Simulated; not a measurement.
**InGa2N3 (Cmc2_1): G0W0 against the exchange fraction of its start**

Wanted: the sensitivity of G0W0 for InGa2N3 (Cmc2_1) to the exact-exchange fraction.

Method: G0W0 on a series of starts, plane waves, PAW.

## 1. Starting point

The structure is orthorhombic, space group Cmc2_1 (No. 36). The conventional cell has a = 10.009 Å, b = 5.773 Å, c = 5.390 Å, α = 90.00°, β = 90.00°, γ = 90.00°. Nearest to In lie 4 N at 2.18 to 2.19 Å. Nearest to Ga lie 4 N at 1.97 to 1.98 Å. Nearest to N lie 3 Ga at 1.97 to 1.98 Å and 1 In at 2.18 Å. N has 2 Ga at 1.97 Å and 2 In at 2.18 to 2.19 Å nearest. Farther neighbours and most contacts between anions are not listed.

Coordinates:

```xyz
12
Lattice="5.0043 -2.8865 0.0000 5.0043 2.8865 0.0000 0.0000 0.0000 5.3903" Properties=species:S:1:pos:R:3 pbc="T T T"
In    5.0043    1.0088    5.3348
In    5.0043   -1.0088    2.6396
Ga    1.7062    0.9432    5.3503
Ga    8.3025    0.9432    5.3503
Ga    8.3025   -0.9432    2.6551
Ga    1.7062   -0.9432    2.6551
N     1.8041    0.8857    1.9345
N     8.2046    0.8857    1.9345
N     8.2046   -0.8857    4.6296
N     1.8041   -0.8857    4.6296
N     5.0043    1.1116    2.1313
N     5.0043   -1.1116    4.8264
```

The cell and positions are those that the Materials Project relaxed with its own functionals (PBE, PBE+U or r2SCAN), kept fixed.

## 2. Start PBE

G0W0 replaces the xc potential by the self-energy, built once from these orbitals. Only a window of levels is corrected, while the sums run over the empty bands that the input names. This step takes PAW set soft_1 files.

This step: G0W0 on PBE, plane waves, PAW; PAW set soft_1.

File input.yaml:

```yaml
crystal:
  lattice:
    - [5.0043409607, -2.8865205108, 0.0]
    - [5.0043409607, 2.8865205108, 0.0]
    - [0.0, 0.0, 5.390303]
  atoms:
    - { symbol: In, position: [0.325265, 0.674735, 0.989696] }
    - { symbol: In, position: [0.674735, 0.325265, 0.489696] }
    - { symbol: Ga, position: [0.007088, 0.333852, 0.992575] }
    - { symbol: Ga, position: [0.666148, 0.992912, 0.992575] }
    - { symbol: Ga, position: [0.992912, 0.666148, 0.492575] }
    - { symbol: Ga, position: [0.333852, 0.007088, 0.492575] }
    - { symbol: "N", position: [0.026825, 0.333679, 0.358883] }
    - { symbol: "N", position: [0.666321, 0.973175, 0.358883] }
    - { symbol: "N", position: [0.973175, 0.666321, 0.858883] }
    - { symbol: "N", position: [0.333679, 0.026825, 0.858883] }
    - { symbol: "N", position: [0.307445, 0.692555, 0.395389] }
    - { symbol: "N", position: [0.692555, 0.307445, 0.895389] }
kpoints:
  mp_grid: { grid: [3, 3, 2] }
hamiltonian:
  xc: pbe
  pseudopotentials: { kind: paw, paw: { folder: soft_1 } }
scf:
  occupations: { method: fixed }
gw:
  n_empty_bands: 649
  ecut_chi: 150.0
  qp_bands: [v4, c4]
  qp_kpoints: band_edges
  screening: { model: contour_deformation }
```

Started as:

```bash
dft run input.yaml --threads 2 --pin off --max-ram 92160MiB --backend cuda --events-out ev --progress --plain --runs-dir out --devices 1 --max-vram 13GiB
```

Numbers of over 12 decimals in the logs are rounded to 6 here.

The log of the run:

```text
GPUs: using 1 of 1 available (devices: 1).
Engine: dft, x86_64-unknown-linux-gnu
Pseudopotentials: kind: paw
Pseudopotential: In, paw, valence charge 13, recommended cutoff 420 eV (normal), soft_1/In.paw
Pseudopotential: Ga, paw, valence charge 13, recommended cutoff 420 eV (normal), soft_1/Ga.paw
Pseudopotential: N, paw, valence charge 5, recommended cutoff 420 eV (normal), soft_1/N.paw
Functional definition: PBE
  parameter kappa = 0.804
  parameter beta = 0.066725
  exchange = pbe_x(kappa = kappa, mu = beta*pi^2/3)
  correlation = pbe_c(beta = beta)
device memory: the entry about to start is reckoned to put 2.4 GiB on a device that reports 39.7 GiB free (of which the cap on the GPU budget leaves the run 13.0 GiB)
GPU FFT provider: cuFFT
GPU libraries: cuBLAS 13.8.2, cuFFT 12.4.0, cuSOLVER 12.3.4
Crystal: 12 atoms, lattice volume = 155.727 Å³
Basis set: ecut = 420 eV, 3007 PW (Γ)
Bands: 66, of which v1, the nominal top of the filled ones, is band 54 counted from 1 (53 counted from 0)
Symmetry: 4 space group operations
Space group: Cmc21 (ITA 36), of the structure as read, at distance tolerance 5.4e-5 Å
k-points: 8 of 18
Non-local potential: In, projectors of the file, l = 0: 2, l = 1: 2, l = 2: 2, l = 3: 1
Non-local potential: Ga, projectors of the file, l = 0: 2, l = 1: 2, l = 2: 3, l = 3: 1
Non-local potential: N, projectors of the file, l = 0: 2, l = 1: 2, l = 2: 1
PAW form: soft (Blöchl's): semilocal exchange-correlation on the pseudo side does not see the compensation charge
PAW one-centre angular grid: In, 590 points (default); XC on 64 Gauss nodes
PAW one-centre angular grid: Ga, 590 points (default); XC on 64 Gauss nodes
PAW one-centre angular grid: N, 110 points (default); XC on 64 Gauss nodes
Initial density: superposition of atomic densities (chi_scale 0.1, normalization cell, long waves kept (reshape's long-wave potential 0.03 eV rms))
Initial wavefunctions: pseudopotential atomic-orbital guess
GPU buffer pool allocated for 64000 grid points (all kernels)
GPU transforms: local potential and band sums: pruned to the plane-wave sphere, on 40×40×40
Functional: x = pbe(κ = 0.804, μ = 0.219515), c = pbe(β = 0.066725)
SCF iter   1: F=—  HF=-28638.483686 eV  |F-HF|=—  |Δ(HF+E_count)|=         —  Δρ=9.45e-2  dr2=1.39e1  ethr=3.10e-3  ⟨swp⟩=4.9  Hψ=1521  notcnv=0  defer=75
preconditioner: auto → Resta (q_TF=auto, 2.567 Å⁻¹)  ε∞=4.7  [insulator: Δε(μ)=1.695 eV  Ē_g=15.969 eV  n_scr=46 (ndim 8)  ℏωp=30.9 eV  f_vac=0.000  ε∞_Penn≈4.7]
SCF iter   2: F=—  HF=-28635.132453 eV  |F-HF|=—  |Δ(HF+E_count)|=    3.35e0  Δρ=4.08e-2  dr2=1.40e0  ethr=3.10e-3  ⟨swp⟩=2.6  Hψ=1098  notcnv=0  defer=70
SCF iter   3: F=—  HF=-28634.927731 eV  |F-HF|=—  |Δ(HF+E_count)|=   2.05e-1  Δρ=1.71e-2  dr2=3.46e-1  ethr=1.30e-3  ⟨swp⟩=2.0  Hψ=501  notcnv=0  defer=80
SCF iter   4: F=—  HF=-28634.885206 eV  |F-HF|=—  |Δ(HF+E_count)|=   4.25e-2  Δρ=2.87e-3  dr2=1.64e-2  ethr=3.21e-4  ⟨swp⟩=2.9  Hψ=893  notcnv=0  defer=80
SCF iter   5: F=—  HF=-28634.884698 eV  |F-HF|=—  |Δ(HF+E_count)|=   5.08e-4  Δρ=2.33e-3  dr2=5.60e-3  ethr=1.51e-5  ⟨swp⟩=2.0  Hψ=931  notcnv=0  defer=80
SCF iter   6: F=—  HF=-28634.888003 eV  |F-HF|=—  |Δ(HF+E_count)|=   3.31e-3  Δρ=8.69e-4  dr2=9.43e-4  ethr=5.19e-6  ⟨swp⟩=2.0  Hψ=885  notcnv=0  defer=80
SCF iter   7: F=—  HF=-28634.888551 eV  |F-HF|=—  |Δ(HF+E_count)|=   5.48e-4  Δρ=1.77e-4  dr2=5.49e-5  ethr=8.73e-7  ⟨swp⟩=2.0  Hψ=887  notcnv=0  defer=80
SCF iter   8: F=—  HF=-28634.888633 eV  |F-HF|=—  |Δ(HF+E_count)|=   8.13e-5  Δρ=5.36e-5  dr2=4.83e-6  ethr=5.09e-8  ⟨swp⟩=2.0  Hψ=960  notcnv=0  defer=55
SCF iter   9: F=—  HF=-28634.888639 eV  |F-HF|=—  |Δ(HF+E_count)|=   5.97e-6  Δρ=5.66e-5  dr2=5.65e-6  ethr=4.47e-9  ⟨swp⟩=2.0  Hψ=917  notcnv=0  defer=66
SCF iter  10: F=-28634.888638 eV  HF=-28634.888638 eV  |F-HF|=3.16e-8  |Δ(HF+E_count)|=   9.26e-7  Δρ=5.15e-6  dr2=3.14e-8  ethr=9.26e-11  ⟨swp⟩=9.8  Hψ=2327  notcnv=0
[...]
NSCF: frozen V_eff on 1 k-points
device memory: the entry about to start is reckoned to put 0.9 GiB on a device that reports 29.1 GiB free (of which the cap on the GPU budget leaves the run 13.0 GiB)
NSCF: frozen V_eff on 1 k-points
SCF converged after 10 iterations
Free energy (F): -28634.888638 eV
Harris-Foulkes:  -28634.888638 eV  (|F-HF|=3.16e-8)
Internal energy: -28634.888638 eV  (E = F + TS)
E sigma→0 (E₀):  -28634.888638 eV
Fermi energy:    9.377044 eV
--- Per-component energies (eV) ---
  E_band       = -45.416038
  E_kinetic    = 1651.354633
  E_local      = -8239.603065  (includes V_loc(G=0)·N_el)
  E_nonlocal   = 508.374867
  E_hartree    = 4614.170894
  E_xc         = -889.452196
  E_vxc        = -847.622724  (∫ρ·V_xc dr)
  E_paw        = -17177.851042  (= ΣΔE_a)
  E_vpaw       = -2346.274100  (= ΣTr[D̂ρ^β])
  E_aug_tail   = 0.004690  (compensation charges beyond the density's cutoff)
  E_ewald      = -9101.887418
  E_smearing   = -0.000000  (= −TS)
  E_closure    = -0.000000  (closes the sum)
  Σ components = -28634.888638   (vs F -28634.888638, Δ=0.00e0)
--- Band table (eV; the first three rows and the last of 8) ---
  k-point 0: bands = [... 50 lower, 8.4872, 9.3408, 9.3751, 9.3770, 10.2694, 12.8015, 14.5694, 14.6026, ... 8 higher]
  k-point 1: bands = [... 50 lower, 8.9027, 8.9027, 8.9157, 8.9157, 12.6564, 12.6564, 15.0633, 15.0633, ... 8 higher]
  k-point 2: bands = [... 50 lower, 8.0229, 8.2184, 8.9761, 9.0044, 12.1587, 13.7920, 14.5680, 14.8458, ... 8 higher]
  k-point 7: bands = [... 50 lower, 8.0856, 8.0856, 8.1471, 8.1471, 13.3359, 13.3359, 13.8981, 13.8981, ... 8 higher]
--- G₀W₀: contour deformation, 7 samples at zero and on the imaginary axis and 1 off it, 18 q-points, 649 empty bands' worth ---
  eigenvalues of the whole cell's RPA ε∞ on this k-mesh (on a slab, of 1 + 4πα/V) = 16.7810, 16.8192, 16.9269; static W/v taken at q = 0 is 0.059423
  bands read: the sum over 703 bands ends inside a degenerate multiplet in 4 slots, whose members it reads at an even weight; the widest, k=1: bands 703 to 704 (counted from 1) at 1/2 each
  gw.qp_kpoints: band_edges: 7 of 8 stored k-points solved, in 1 pass; an edge of the gap read off the rows below is read off those points alone
    valence top: of the k-points left out ik 5 came nearest to being solved in a further pass, in band 53 (counted from 1, as in the quasiparticle table): it holds the edge there only if its correction is more favourable than any solved in that band by at least 0.928 eV; those differ by 0.093 eV
    conduction bottom: of the k-points left out ik 5 came nearest to being solved in a further pass, in band 57 (counted from 1, as in the quasiparticle table): it holds the edge there only if its correction is more favourable than any solved in that band by at least 3.422 eV; those differ by 0.436 eV
    ik  band        ε_KS         Σx   Σc(E_QP)       V_xc       Z   E_QP_lin       E_QP  E_QP is
     0    51      8.4872   -22.1823     3.2338   -18.4766  0.7063     7.9987     8.0153  root
     0    52      9.3408   -23.0425     3.1276   -19.5084  0.7076     8.9230     8.9344  root
     0    53      9.3751   -23.1400     2.9924   -19.7591  0.7093     8.9765     8.9867  root
     0    54      9.3770   -23.0995     2.9834   -19.7266  0.7095     8.9774     8.9876  root
     0    55     10.2694   -11.5161    -3.5715   -15.3358  0.7428    10.5211    10.5175  root
     0    56     12.8015   -10.1533    -4.5093   -15.0059  0.7487    13.1525    13.1447  root
     0    57     14.5694    -7.1670    -4.3819   -11.5758  0.7567    14.5964    14.5964  root
     0    58     14.6026    -7.3519    -4.4154   -11.8221  0.7548    14.6576    14.6574  root
     1    51      8.9027   -22.6804     3.1511   -19.0905  0.7079     8.4501     8.4639  root
     1    52      8.9027   -22.6804     3.1511   -19.0905  0.7079     8.4501     8.4639  root
     1    53      8.9157   -22.6412     3.1443   -19.0595  0.7079     8.4648     8.4784  root
     1    54      8.9157   -22.6412     3.1443   -19.0595  0.7079     8.4648     8.4784  root
     1    55     12.6564   -11.1289    -4.2090   -15.7101  0.7353    13.0377    13.0285  root
     1    56     12.6564   -11.1289    -4.2090   -15.7101  0.7353    13.0377    13.0285  root
[...]
7    54      8.1471   -21.4092     3.2533   -17.6742  0.7021     7.6477     7.6654  root
     7    55     13.3359    -9.5091    -4.4231   -14.1978  0.7425    13.6060    13.6015  root
     7    56     13.3359    -9.5091    -4.4231   -14.1978  0.7425    13.6060    13.6015  root
     7    57     13.8981    -8.8555    -4.4716   -13.5672  0.7467    14.1417    14.1382  root
     7    58     13.8981    -8.8555    -4.4716   -13.5672  0.7467    14.1417    14.1382  root
```

Elapsed: 37 s, on 1 × NVIDIA H100 80GB HBM3 (shared by 6 runs) with 2 threads of AMD EPYC 7R13 (Zen 3), shared host; peak memory 2 GiB.

This step gave:

```yaml
bands_summed: 703
rpa_eps_infinity_on_this_mesh_eigenvalues: 16.78, 16.82, 16.93
plane_waves_in_the_screening_matrix: 647
q_points_in_the_mesh: 18
g0w0_gap_on_the_mesh: 1.530 eV
k_of_the_valence_top: 0, 0, 0
k_of_the_conduction_bottom: 0, 0, 0
starting_gap_on_the_mesh: 0.8923 eV
z_at_the_valence_top: 0.7095
z_at_the_conduction_bottom: 0.7428
least_direct_g0w0_gap_on_the_computed_points: 1.530 eV
```

The gap on the mesh goes from 0.89 eV to 1.53 eV, a correction of +0.64 eV. Between the two edge states, bare exchange in place of the xc potential would open the gap by 7.19 eV, and correlation takes back 6.55 eV.

## 3. Start PBE with 5 % screened exact exchange

The share of exact exchange in the start is moved, to follow start and result together. These starts are built on PBE, whatever the semilocal base run was.

This step: G0W0 on PBE with a share 0.05 of screened exact exchange (omega 0.2078 1/A), plane waves, PAW; PAW set soft_1.

Changes to input.yaml since step 2:

```diff
@@ -21,3 +21,6 @@
 hamiltonian:
-  xc: pbe
+  xc:
+    exchange: pbe
+    correlation: pbe
+    exx: { coeff: 0.05, omega: 0.2078 }
   pseudopotentials: { kind: paw, paw: { folder: soft_1 } }
```

The log of the run:

```text
GPUs: using 1 of 1 available (devices: 1).
[...]
davidson cushion auto → on  (no smearing: the cushion is to keep the highest requested band from converging to the state above it; pin scf.eigensolver.cushion to override)
[...]
GPU FFT provider: cuFFT
GPU libraries: cuBLAS 13.8.2, cuFFT 12.4.0, cuSOLVER 12.3.4
Crystal: 12 atoms, lattice volume = 155.727 Å³
Basis set: ecut = 420 eV, 3007 PW (Γ)
Bands: 66, of which v1, the nominal top of the filled ones, is band 54 counted from 1 (53 counted from 0)
Symmetry: 4 space group operations
[...]
k-points: 8 of 18
[...]
GPU buffer pool allocated for 64000 grid points (all kernels)
[...]
SCF iter   1: F=—  HF=-28638.366453 eV  |F-HF|=—  |Δ(HF+E_count)|=         —  Δρ=9.49e-2  dr2=1.40e1  ethr=1.00e-1  ⟨swp⟩=4.4  Hψ=1620  notcnv=0
[...]
0    51      8.3205   -22.1540     3.1455   -18.5992  0.7210     7.9019     7.9113  root
     0    52      9.1886   -23.0095     3.0509   -19.6096  0.7223     8.8332     8.8397  root
     0    53      9.2251   -23.1034     2.9221   -19.8502  0.7240     8.8884     8.8941  root
     0    54      9.2274   -23.0618     2.9129   -19.8167  0.7242     8.8895     8.8952  root
     0    55     10.3276   -11.3698    -3.5705   -15.1929  0.7579    10.5830    10.5801  root
     0    56     12.9036   -10.0494    -4.4568   -14.8289  0.7635    13.2317    13.2263  root
     0    57     14.6330    -7.0611    -4.3276   -11.4122  0.7715    14.6565    14.6565  root
     0    58     14.6696    -7.2268    -4.3570   -11.6301  0.7698    14.7160    14.7159  root
[...]
7    55     13.4221    -9.3630    -4.3651   -13.9737  0.7576    13.6707    13.6678  root
     7    56     13.4221    -9.3630    -4.3651   -13.9737  0.7576    13.6707    13.6678  root
     7    57     13.9857    -8.7374    -4.4119   -13.3727  0.7617    14.2115    14.2090  root
     7    58     13.9857    -8.7374    -4.4119   -13.3727  0.7617    14.2115    14.2090  root
[key lines of the parts left out:]
Free energy (F): -28636.700042 eV
Fermi energy:    9.227391 eV
```

Run time: 2 min. Hardware: 1 × NVIDIA H100 80GB HBM3 (shared by 6 runs) with 2 threads; peak memory 2.2 GiB; 2.4 min of CPU time.

Numbers from this step:

- bands summed: 703
- RPA ε∞ on this mesh (eigenvalues): 11.80, 11.86, 11.93
- plane waves in the screening matrix: 647
- q-points in the mesh: 18
- G0W0 gap on the mesh: 1.685 eV
- k of the valence top: 0, 0, 0
- k of the conduction bottom: 0, 0, 0
- starting gap on the mesh: 1.100 eV
- Z at the valence top: 0.7242
- Z at the conduction bottom: 0.7579
- least direct G0W0 gap on the computed points: 1.685 eV

Against the run with 3×3×2 mesh, 649 empty bands, screening to 150 eV, PAW set soft_1 files on PBE, the gap moves by +0.15 eV, while the start moved by +0.21 eV.

## 4. Start PBE with 20 % screened exact exchange

This step: G0W0 on PBE with a share 0.2 of screened exact exchange (omega 0.2078 1/A), plane waves, PAW; PAW set soft_1.

Changes to input.yaml since step 3:

```diff
@@ -24,3 +24,3 @@
     correlation: pbe
-    exx: { coeff: 0.05, omega: 0.2078 }
+    exx: { coeff: 0.2, omega: 0.2078 }
   pseudopotentials: { kind: paw, paw: { folder: soft_1 } }
```

The log of the run:

```text
GPUs: using 1 of 1 available (devices: 1).
[...]
GPU FFT provider: cuFFT
GPU libraries: cuBLAS 13.8.2, cuFFT 12.4.0, cuSOLVER 12.3.4
Crystal: 12 atoms, lattice volume = 155.727 Å³
Basis set: ecut = 420 eV, 3007 PW (Γ)
Bands: 66, of which v1, the nominal top of the filled ones, is band 54 counted from 1 (53 counted from 0)
Symmetry: 4 space group operations
[...]
k-points: 8 of 18
[...]
0    57     14.8253    -6.7624    -4.1742   -10.9397  0.8105    14.8284    14.8284  root
     0    58     14.8701    -6.8894    -4.1958   -11.1005  0.8093    14.8854    14.8854  root
[...]
7    55     13.6850    -8.9523    -4.2048   -13.3288  0.7981    13.8574    13.8567  root
     7    56     13.6850    -8.9523    -4.2048   -13.3288  0.7981    13.8574    13.8567  root
     7    57     14.2524    -8.4029    -4.2463   -12.8071  0.8010    14.4108    14.4103  root
     7    58     14.2524    -8.4029    -4.2463   -12.8071  0.8010    14.4108    14.4103  root
[key lines of the parts left out:]
Free energy (F): -28642.384718 eV
Fermi energy:    8.761911 eV
```

Elapsed: 3.2 min, on 1 × NVIDIA H100 80GB HBM3 (shared by 6 runs) with 2 threads; peak memory 2.3 GiB; 3.7 min of CPU time.

Numbers from this step:

```
bands summed                                 : 703
RPA ε∞ on this mesh (eigenvalues)            : 6.598, 6.612, 6.761
plane waves in the screening matrix          : 647
G0W0 gap on the mesh                         : 2.115 eV
k of the valence top                         : 0, 0, 0
k of the conduction bottom                   : 0, 0, 0
starting gap on the mesh                     : 1.764 eV
least direct G0W0 gap on the computed points : 2.115 eV
```

Against the run with 3×3×2 mesh, 649 empty bands, screening to 150 eV, PAW set soft_1 files on PBE with 5 % screened exact exchange, the gap moves by +0.43 eV, while the start moved by +0.66 eV.

## 5. Start PBE with 35 % screened exact exchange

This step: G0W0 on PBE with a share 0.35 of screened exact exchange (omega 0.2078 1/A), plane waves, PAW; PAW set soft_1.

Changes to input.yaml since step 4:

```diff
@@ -24,3 +24,3 @@
     correlation: pbe
-    exx: { coeff: 0.2, omega: 0.2078 }
+    exx: { coeff: 0.35, omega: 0.2078 }
   pseudopotentials: { kind: paw, paw: { folder: soft_1 } }
```

The log of the run:

```text
exact exchange: scf.exx.singularity resolves to wigner_seitz, which cuts the screened interaction at the faces of the exchange supercell's Wigner-Seitz cell, so that each pair interacts once, at the shortest of its separations (the periodic images that this leaves out come, for a point-like exchange hole, to about 0.001 eV on a filled level). The cut falls within the interaction's reach, and what an exchange supercel [...]
GPUs: using 1 of 1 available (devices: 1).
[...]
0    57     15.0199    -6.4891    -4.0410   -10.4914  0.8356    14.9812    14.9812  root
     0    58     15.0712    -6.5939    -4.0585   -10.6190  0.8346    15.0378    15.0378  root
[...]
7    55     13.9534    -8.5794    -4.0699   -12.7214  0.8246    14.0256    14.0255  root
     7    56     13.9534    -8.5794    -4.0699   -12.7214  0.8246    14.0256    14.0255  root
     7    57     14.5240    -8.0948    -4.1061   -12.2658  0.8269    14.5890    14.5889  root
     7    58     14.5240    -8.0948    -4.1061   -12.2658  0.8269    14.5890    14.5889  root
[key lines of the parts left out:]
Free energy (F): -28648.427406 eV
Fermi energy:    8.272995 eV
```

The job ended after 2.2 min (1 × NVIDIA H100 80GB HBM3 (shared by 6 runs) with 2 threads; peak memory 2.3 GiB; 2.5 min of CPU time).

Numbers from this step:

- bands summed: 703
- RPA ε∞ on this mesh (eigenvalues): 4.991, 4.995, 5.118
- plane waves in the screening matrix: 647
- G0W0 gap on the mesh: 2.486 eV
- k of the valence top: 0, 0, 0
- k of the conduction bottom: 0, 0, 0
- starting gap on the mesh: 2.483 eV
- least direct G0W0 gap on the computed points: 2.486 eV

Against the run with 3×3×2 mesh, 649 empty bands, screening to 150 eV, PAW set soft_1 files on PBE with 20 % screened exact exchange, the gap moves by +0.37 eV, while the start moved by +0.72 eV.

(Part 1 of 2 ends here.)

[Paths, hosts, dates, memory and timing lines, banners, echoed tables and standing remarks are left out of the program output.]

[Logs are printed without paths, hosts, clocks, repeated set-up lines and the standing remarks that a program may print on its own settings, such as how far it seeks lower states.]

[Runs of the session that timed out or met a known fault of the program may be left out.]

[Cells called generated may have been cut or substituted from an entry of the Crystallography Open Database or the Materials Project.]

[Hosts, paths, dates, database ids (printed as entryN), source tags and the programs' standing remarks are cut or masked in the printed files.]
